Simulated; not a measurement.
# LiF (Griceite, Fm-3m): modes against uniaxial strain along [110], part 2 of 3

Wanted: the shifts of the zone-centre modes of LiF (Griceite, Fm-3m) with strain.

DFT PBE, scalar-relativistic, plane waves, PAW; PAW set soft_1.

So far. Step 3 (Tight relaxation): The forces vanish by symmetry and the pressure is 0.003 GPa, within the tolerances set. The cell now holds 8.41 Å³/atom.

**4. Zone-centre response at rest**

The modes at rest are the reference of the series, and the response to a field gives the dielectric tensor and the Born charges.

Contents of input.yaml:

```yaml
crystal:
  lattice:
    - [0.0, 2.0336087492, 2.0336087492]
    - [2.0336087492, 0.0, 2.0336087492]
    - [2.0336087492, 2.0336087492, 0.0]
  atoms:
    - { symbol: Li, position: [0.0, 0.0, 0.0] }
    - { symbol: F, position: [0.5, 0.5, 0.5] }
kpoints:
  mp_grid: { grid: [12, 12, 12] }
hamiltonian:
  xc: pbe
  pseudopotentials: { kind: paw, paw: { folder: soft_1 } }
scf:
  occupations: { method: fixed }
output:
  eigenvalues: true
phonons:
  method: dfpt
  dielectric: true
  rigid_motions: translations
```

Run with:

```console
dft run input.yaml --threads 4 --pin off --max-ram 10240MiB --backend cpu --events-out ev --progress --plain --runs-dir out
```

Numbers of over 12 decimals in the logs are rounded to 6 here.

Log:

```text
[...]
Crystal: 2 atoms, lattice volume = 16.820 Å³
Basis set: ecut = 420 eV, 331 PW (Γ), exchange–correlation on 40×40×40 points (8 copies of the dense FFT grid, shifted against one another)
Bands: 9, of which v1, the nominal top of the filled ones, is band 5 counted from 1 (4 counted from 0)
Symmetry: 48 space group operations
k-points: 163 of 1728 (irreducible under 8 space group operations, time reversal used)
[...]
SCF iter   1: F=—  HF=-1016.033862 eV  |F-HF|=—  |Δ(HF+E_count)|=         —  Δρ=5.87e-2  dr2=3.07e-1  ethr=3.10e-3  ⟨swp⟩=4.0  Hψ=8141  notcnv=0  defer=296
[...]
SCF iter   8: F=-1016.176277 eV  HF=-1016.176277 eV  |F-HF|=1.14e-13  |Δ(HF+E_count)|=  6.61e-10  Δρ=2.53e-8  dr2=4.89e-14  ethr=1.00e-12  ⟨swp⟩=6.6  Hψ=7323  notcnv=0
SCF 1 converged in 8 iterations: F = -1016.176277 eV  dr2 = 4.89e-14
[...]
NSCF: frozen V_eff on 1 k-points
DFPT response loops at Γ: preconditioner auto → none (the input reference at scf.mixing.eps_inf says where Resta's filter doesn't serve); β = 0.50; Broyden in place of MSR1
SCF converged after 8 iterations
Free energy (F): -1016.176277 eV
[...]
Internal energy: -1016.176277 eV  (E = F + TS)
E sigma→0 (E₀):  -1016.176277 eV
Fermi energy:    0.733192 eV
[...]
--- Band table (eV; the first three rows and the last of 163) ---
[...]
--- Phonons (Γ-DFPT): 2 representative perturbations + reference, on 163 of 1728 k-points (Σ response iterations 7) ---
  k mesh reduced under 8 symmetry operations, with k and −k counted as one. Each operation leaves every solved perturbation unchanged. A smaller set is not considered because the run solves the response to a homogeneous field
  ASR residual: 2.662e-5 → 0.000e0 eV/Å²; symmetrization residual: 1.029e-7 eV/Å²
  ASR residual per site (eV/Å²): 2.09e-5 2.66e-5
  Γ frequencies (cm⁻¹): 0.00 0.00 0.00 265.78 265.78 265.78
  ε∞ (high-frequency dielectric tensor):
        2.048364     0.000000    -0.000000
        0.000000     2.048364    -0.000000
        0.000000     0.000000     2.048364
  ε⁰ (static dielectric tensor: ions relaxed, cell fixed):
       11.096006     0.000000    -0.000000
        0.000000    11.096006     0.000000
       -0.000000     0.000000    11.096006
  ε⁰ − ε∞ (ionic part):
        9.047642     0.000000    -0.000000
        0.000000     9.047642     0.000000
       -0.000000     0.000000     9.047642
  softest optical mode at Γ: 265.78 cm⁻¹; the repairs (sum rule, projections) moved no ω² at Γ by more than (0.92 cm⁻¹)²
  Born effective charges Z* (e; rows j = field, columns β = displacement):
    site 0:
         1.05380    0.00000   -0.00000
        -0.00000    1.05380    0.00000
         0.00000    0.00000    1.05380
    site 1:
        -1.05380   -0.00000    0.00000
         0.00000   -1.05380   -0.00000
         0.00000   -0.00000   -1.05380
  Z* charge neutrality: 1.804e-5 e pre-enforcement
  k-mesh period / interband length: 34.5 Å / 0.76 Å = 45.19 at k = (0.0000, 0.0000, -0.5000), direct gap 10.861 eV — 14 or more, which is no proof of convergence
  optical modes at Γ without the LO–TO term, one row a degenerate level:
      ω (cm⁻¹)  modes    IR ((D/Å)²/amu)
        265.78      3            15.1206
  optical modes at Γ + LO–TO along q̂ = [1.0000, 0.0000, 0.0000]:
      ω (cm⁻¹)  modes    IR ((D/Å)²/amu)
        265.78      2            10.0804
        618.59      1             5.0402
  optical modes at Γ + LO–TO along q̂ = [0.0000, 1.0000, 0.0000]:
      ω (cm⁻¹)  modes    IR ((D/Å)²/amu)
        265.78      2            10.0804
        618.59      1             5.0402
  optical modes at Γ + LO–TO along q̂ = [0.0000, 0.0000, 1.0000]:
      ω (cm⁻¹)  modes    IR ((D/Å)²/amu)
        265.78      2            10.0804
        618.59      1             5.0402
```

It took 4.4 s on 4 threads of Intel Xeon at 2.70GHz, shared host; peak memory 0.39 GiB; 13 s of CPU time.

The column dr2 measures how far the density is from self-consistency, as an energy; F and HF (Harris–Foulkes) agree once it is small.

Numbers from this step:

```
sum-rule residual before enforcement                    : 2.66e-5 eV/Å²
miss of the charge sum rule                             : 1.80e-5 e
point group                                             : m-3m
highest optical mode at the zone centre (no LO-TO term) : 265.8 cm⁻¹
lowest optical zone-centre mode                         : 265.8 cm⁻¹
mean high-frequency dielectric constant                 : 2.048
largest Born charge (third of the trace)                : 1.054 e
mean static dielectric constant                         : 11.10
top of the zone-centre spectrum with the field          : 618.6 cm⁻¹
```

Without the LO-TO term. Patterns of degenerate modes are one choice out of their space. Modes at Γ, with each element's share of the kinetic energy:

```tsv
mode	frequency (cm⁻¹)	symmetry	Li %	F %
1	0.0	acoustic	27	73
2	0.0	acoustic	27	73
3	0.0	acoustic	27	73
4	265.8	T1u	73	27
5	265.8	T1u	73	27
6	265.8	T1u	73	27
```

Displacements in mode 6 (265.8 cm⁻¹), the largest set to 1:
```
Li1  0.00  0.00  1.00
F2   0.00  0.00 -0.37
```

Optical modes at the zone centre, without and with the macroscopic field of the longitudinal modes; each column is sorted by frequency, so a row need not hold one and the same mode. Modes with and without the field, by row:

```tsv
rank among optical modes	no field (cm⁻¹)	q along (1, 0, 0) (cm⁻¹)
1	265.8	265.8
2	265.8	265.8
3	265.8	618.6
```

Born charge (rows field, columns displacement) (e), principal values of the symmetric part by kind of site:

```tsv
atom	atoms with these values	low	middle	high	mean
Li1	1	1.05	1.05	1.05	1.05
F2	1	-1.05	-1.05	-1.05	-1.05
```

In full for Li1:

```
1.05 0.00 0.00
0.00 1.05 0.00
0.00 0.00 1.05
```

High-frequency dielectric tensor:

```
2.05 0.00 0.00
0.00 2.05 0.00
0.00 0.00 2.05
```

Static dielectric tensor (ions relaxed, fixed cell):

```
11.10  0.00  0.00
 0.00 11.10  0.00
 0.00  0.00 11.10
```

Transverse modes. Infrared lines, with heights relative to the strongest:

```tsv
position (cm⁻¹)	label	relative intensity
266	T1u	100
```

Before it was imposed, the acoustic sum rule was missed by 2.7e-5 eV/Å² and the charge sum rule by 1.8e-5 e. Small misses are needed for a sound result but don't prove that mesh and cutoff are converged. The lowest optical mode is real, 266 cm⁻¹.

**5. A member of the series: uniaxial strain of +4 % along [110]**

The cell takes a uniaxial strain of +4 % along [110]. The strained length and the angles are held, while the rest of the cell and the atoms relax.

input.yaml, the sections that differ from step 4:

```yaml
crystal:
  lattice:
    - [0.0393303786, 2.0756227205, 2.0073661948]
    - [2.0756227205, 0.0393303786, 2.0073661948]
    - [2.1149530992, 2.1149530992, 1.0e-10]
  atoms:
    - { symbol: Li, position: [0.0, 0.0, 0.0] }
    - { symbol: F, position: [0.5, 0.5, 0.5] }
  conventional_axes: [[0, 0, 1], [1, -1, 0], [1, 1, -1]]
output:
  forces: true
  stress: true
  eigenvalues: true
relax:
  adjacent_minimum: "off"
  f_tol: 0.001
  max_steps: 60
  cell: { stress_tol: 0.01, fix: [a, angles] }
# kpoints, hamiltonian, scf: as in step 4
# phonons: removed
```

Log:

```text
[...]
Crystal: 2 atoms, lattice volume = 17.290 Å³
Basis set: ecut = 420 eV, 335 PW (Γ), exchange–correlation on 40×40×40 points (8 copies of the dense FFT grid, shifted against one another)
Bands: 9, of which v1, the nominal top of the filled ones, is band 5 counted from 1 (4 counted from 0)
Symmetry: 8 space group operations
[...]
k-points: 280 of 1728
[...]
--- Band table (eV; the first three rows and the last of 280) ---
[...]
--- Relaxed structure (5 steps of the walk, 5 accepted, 2 SCFs on fresh bases) ---
[...]
cell:  # Å, volume = 17.2284 Å³
    - [0.038621, 2.076332, 1.998805]
    - [2.076332, 0.038621, 1.998805]
    - [2.1149530992, 2.1149530992, 1.0267975602601584e-10]
  atoms:
    - { symbol: Li, position: [0, 0, 0] }
    - { symbol: F, position: [0.500000, 0.500000, 0.500000] }
[key lines of the parts left out:]
SCF converged after 5 iterations
Free energy (F): -1016.167435 eV
Fermi energy:    0.666770 eV
P = ⅓ Tr σ = -1.3449 GPa (-13.449 kbar)
```

The job ended after 8 s (4 threads; peak memory 0.39 GiB).

Step by step:

```tsv
step	energy less that of the first step (eV)	largest force component (eV/Å)	pressure (GPa)	volume (Å³)
1	0.0000	0.0000	-1.60	17.29
2	-0.0001	0.0000	-1.53	17.27
3	-0.0002	0.0000	-1.33	17.23
4	-0.0002	0.0000	-1.34	17.23
5*	-0.0001	0.0000	-1.36	17.23
6	-0.0001	0.0000	-1.34	17.23
7*	-0.0001	0.0000	-1.34	17.23
```

Relaxation steps marked * repeat the geometry before them on a plane-wave basis chosen anew for their cell, so energy and pressure can jump there.

Forces are held to the 8 operations that the run works with; a distortion that breaks them can't arise in this run.

```tsv
conventional cell, symmetrised	before	after	change
a (Å)	2.880	2.882	+0.1 %
b (Å)	2.991	2.991	+0.0 %
c (Å)	4.015	3.998	-0.4 %
volume (Å³/atom)	8.65	8.61	-0.4 %
```

The relaxed structure:

```xyz
2
Lattice="0.0386 2.0763 1.9988 2.0763 0.0386 1.9988 2.1150 2.1150 0.0000" Properties=species:S:1:pos:R:3 pbc="T T T"
Li    0.0000    0.0000    0.0000
F     2.1150    2.1150    1.9988
```

This step gave:

```
pressure          : -1.345 GPa
gap on the k-mesh : 8.514 eV
volume per atom   : 8.614 Å³
```

The forces vanish by symmetry.

**6. Zone-centre modes of the member: uniaxial strain of +4 % along [110]**

The zone-centre modes follow for uniaxial strain of +4 % along [110].

input.yaml, the sections that differ from step 5:

```yaml
crystal:
  lattice:
    - [0.0386206361, 2.076332463, 1.9988046988]
    - [2.076332463, 0.0386206361, 1.9988046988]
    - [2.1149530992, 2.1149530992, 1.0e-10]
  atoms:
    - { symbol: Li, position: [0.0, 0.0, 0.0] }
    - { symbol: F, position: [0.5, 0.5, 0.5] }
output:
  eigenvalues: true
phonons:
  method: dfpt
# kpoints, hamiltonian, scf: as in step 5
# relax: removed
```

Log:

```text
zone centre: on kpoints.mp_grid the ground state, and the responses unless they are solved on pairs of k-points, stand on 476 of the mesh's 1728 k-points, reduced under 4 symmetry operations, with k and −k counted as one. Each operation leaves every solved displacement unchanged or reverses it
[...]
Crystal: 2 atoms, lattice volume = 17.228 Å³
Basis set: ecut = 420 eV, 335 PW (Γ), exchange–correlation on 40×40×40 points (8 copies of the dense FFT grid, shifted against one another)
Bands: 9, of which v1, the nominal top of the filled ones, is band 5 counted from 1 (4 counted from 0)
Symmetry: 8 space group operations
k-points: 476 of 1728 (irreducible under 4 space group operations)
[...]
SCF iter   1: F=—  HF=-1016.019842 eV  |F-HF|=—  |Δ(HF+E_count)|=         —  Δρ=5.83e-2  dr2=3.12e-1  ethr=3.10e-3  ⟨swp⟩=4.0  Hψ=23701  notcnv=0  defer=862
[...]
SCF iter   8: F=-1016.167435 eV  HF=-1016.167435 eV  |F-HF|=2.27e-13  |Δ(HF+E_count)|=  7.69e-10  Δρ=2.24e-8  dr2=2.37e-14  ethr=1.00e-12  ⟨swp⟩=6.7  Hψ=21411  notcnv=0
SCF 1 converged in 8 iterations: F = -1016.167435 eV  dr2 = 2.37e-14
[...]
SCF converged after 8 iterations
Free energy (F): -1016.167435 eV
[...]
Internal energy: -1016.167435 eV  (E = F + TS)
E sigma→0 (E₀):  -1016.167435 eV
Fermi energy:    0.666770 eV
[...]
--- Band table (eV; the first three rows and the last of 476) ---
[...]
ASR residual: 5.336e-5 → 0.000e0 eV/Å²; symmetrization residual: 3.299e-7 eV/Å²
  ASR residual per site (eV/Å²): 5.34e-5 1.94e-5
  Γ frequencies (cm⁻¹): 0.00 0.00 0.00 200.97 207.93 319.67
  non-analytic LO–TO correction: not included (Born effective charges unavailable; polar crystals: no LO–TO splitting at Γ)
```

Elapsed: 9 s, on 4 threads; peak memory 0.5 GiB; 28 s of CPU time.

Numbers from this step:

| Item | Value |
| --- | --- |
| sum-rule residual before enforcement | 5.34e-5 eV/Å² |
| point group | mmm |
| highest optical mode at the zone centre (no LO-TO term) | 319.7 cm⁻¹ |
| lowest optical zone-centre mode | 201.0 cm⁻¹ |

Without the LO-TO term. Patterns of degenerate modes are one choice out of their space. Modes at Γ, with each element's share of the kinetic energy:

```tsv
mode	frequency (cm⁻¹)	symmetry	Li %	F %
1	0.0	acoustic	27	73
2	0.0	acoustic	27	73
3	0.0	acoustic	27	73
4	201.0	B2u	73	27
5	207.9	B3u	73	27
6	319.7	B1u	73	27
```

Displacements in mode 4 (201.0 cm⁻¹), the largest set to 1:
```
Li1  1.00  1.00  0.00
F2  -0.37 -0.37  0.00
```

Displacements in mode 5 (207.9 cm⁻¹), the largest set to 1:
```
Li1  1.00 -1.00  0.00
F2  -0.37  0.37  0.00
```

Without the LO-TO term the lowest optical mode is real, 201 cm⁻¹, and the highest lies at 319.7 cm⁻¹.

For the highest optical mode at the zone centre (no LO-TO term), step 4 gave 266 cm⁻¹; this run, with strain 4 %, gives 320 cm⁻¹ (+20 %).

**7. Relaxation of a member: uniaxial strain of -4 % along [110]**

The cell takes a uniaxial strain of -4 % along [110]. The strained length and the angles are held, while the rest of the cell and the atoms relax.

input.yaml, the sections that differ from step 6:

```yaml
crystal:
  lattice:
    - [-0.0406306561, 1.9928950553, 2.0603396726]
    - [1.9928950553, -0.0406306561, 2.0603396726]
    - [1.9522643992, 1.9522643992, 0.0]
  atoms:
    - { symbol: Li, position: [0.0, 0.0, 0.0] }
    - { symbol: F, position: [0.5, 0.5, 0.5] }
  conventional_axes: [[0, 0, 1], [1, -1, 0], [1, 1, -1]]
output:
  forces: true
  stress: true
  eigenvalues: true
relax:
  adjacent_minimum: "off"
  f_tol: 0.001
  max_steps: 60
  cell: { stress_tol: 0.01, fix: [a, angles] }
# kpoints, hamiltonian, scf: as in step 6
# phonons: removed
```

Log:

```text
[...]
Crystal: 2 atoms, lattice volume = 16.359 Å³
Basis set: ecut = 420 eV, 323 PW (Γ), exchange–correlation on 40×40×40 points (8 copies of the dense FFT grid, shifted against one another)
Bands: 9, of which v1, the nominal top of the filled ones, is band 5 counted from 1 (4 counted from 0)
Symmetry: 8 space group operations
[...]
k-points: 280 of 1728
[...]
P = ⅓ Tr σ = 1.8377 GPa (18.377 kbar)
--- Band table (eV; the first three rows and the last of 280) ---
[...]
--- Relaxed structure (5 steps of the walk, 5 accepted, 2 SCFs on fresh bases) ---
[...]
cell:  # Å, volume = 16.4343 Å³
    - [-0.040912, 1.993177, 2.069252]
    - [1.993177, -0.040912, 2.069252]
    - [1.952264, 1.952264, 0.0]
  atoms:
    - { symbol: Li, position: [0, 0, 0] }
    - { symbol: F, position: [0.5, 0.5, 0.500000] }
[key lines of the parts left out:]
SCF converged after 5 iterations
Free energy (F): -1016.165138 eV
Fermi energy:    1.018419 eV
```

Run time: 6.7 s. Hardware: 4 threads; peak memory 0.39 GiB.

(Continued in part 3 of 3.)

[Logs are printed without paths, hosts, clocks, repeated set-up lines and the standing remarks that a program may print on its own settings, such as how far it seeks lower states.]

[Hosts, paths, dates, database ids (printed as entryN), source tags and the programs' standing remarks are cut or masked in the printed files.]
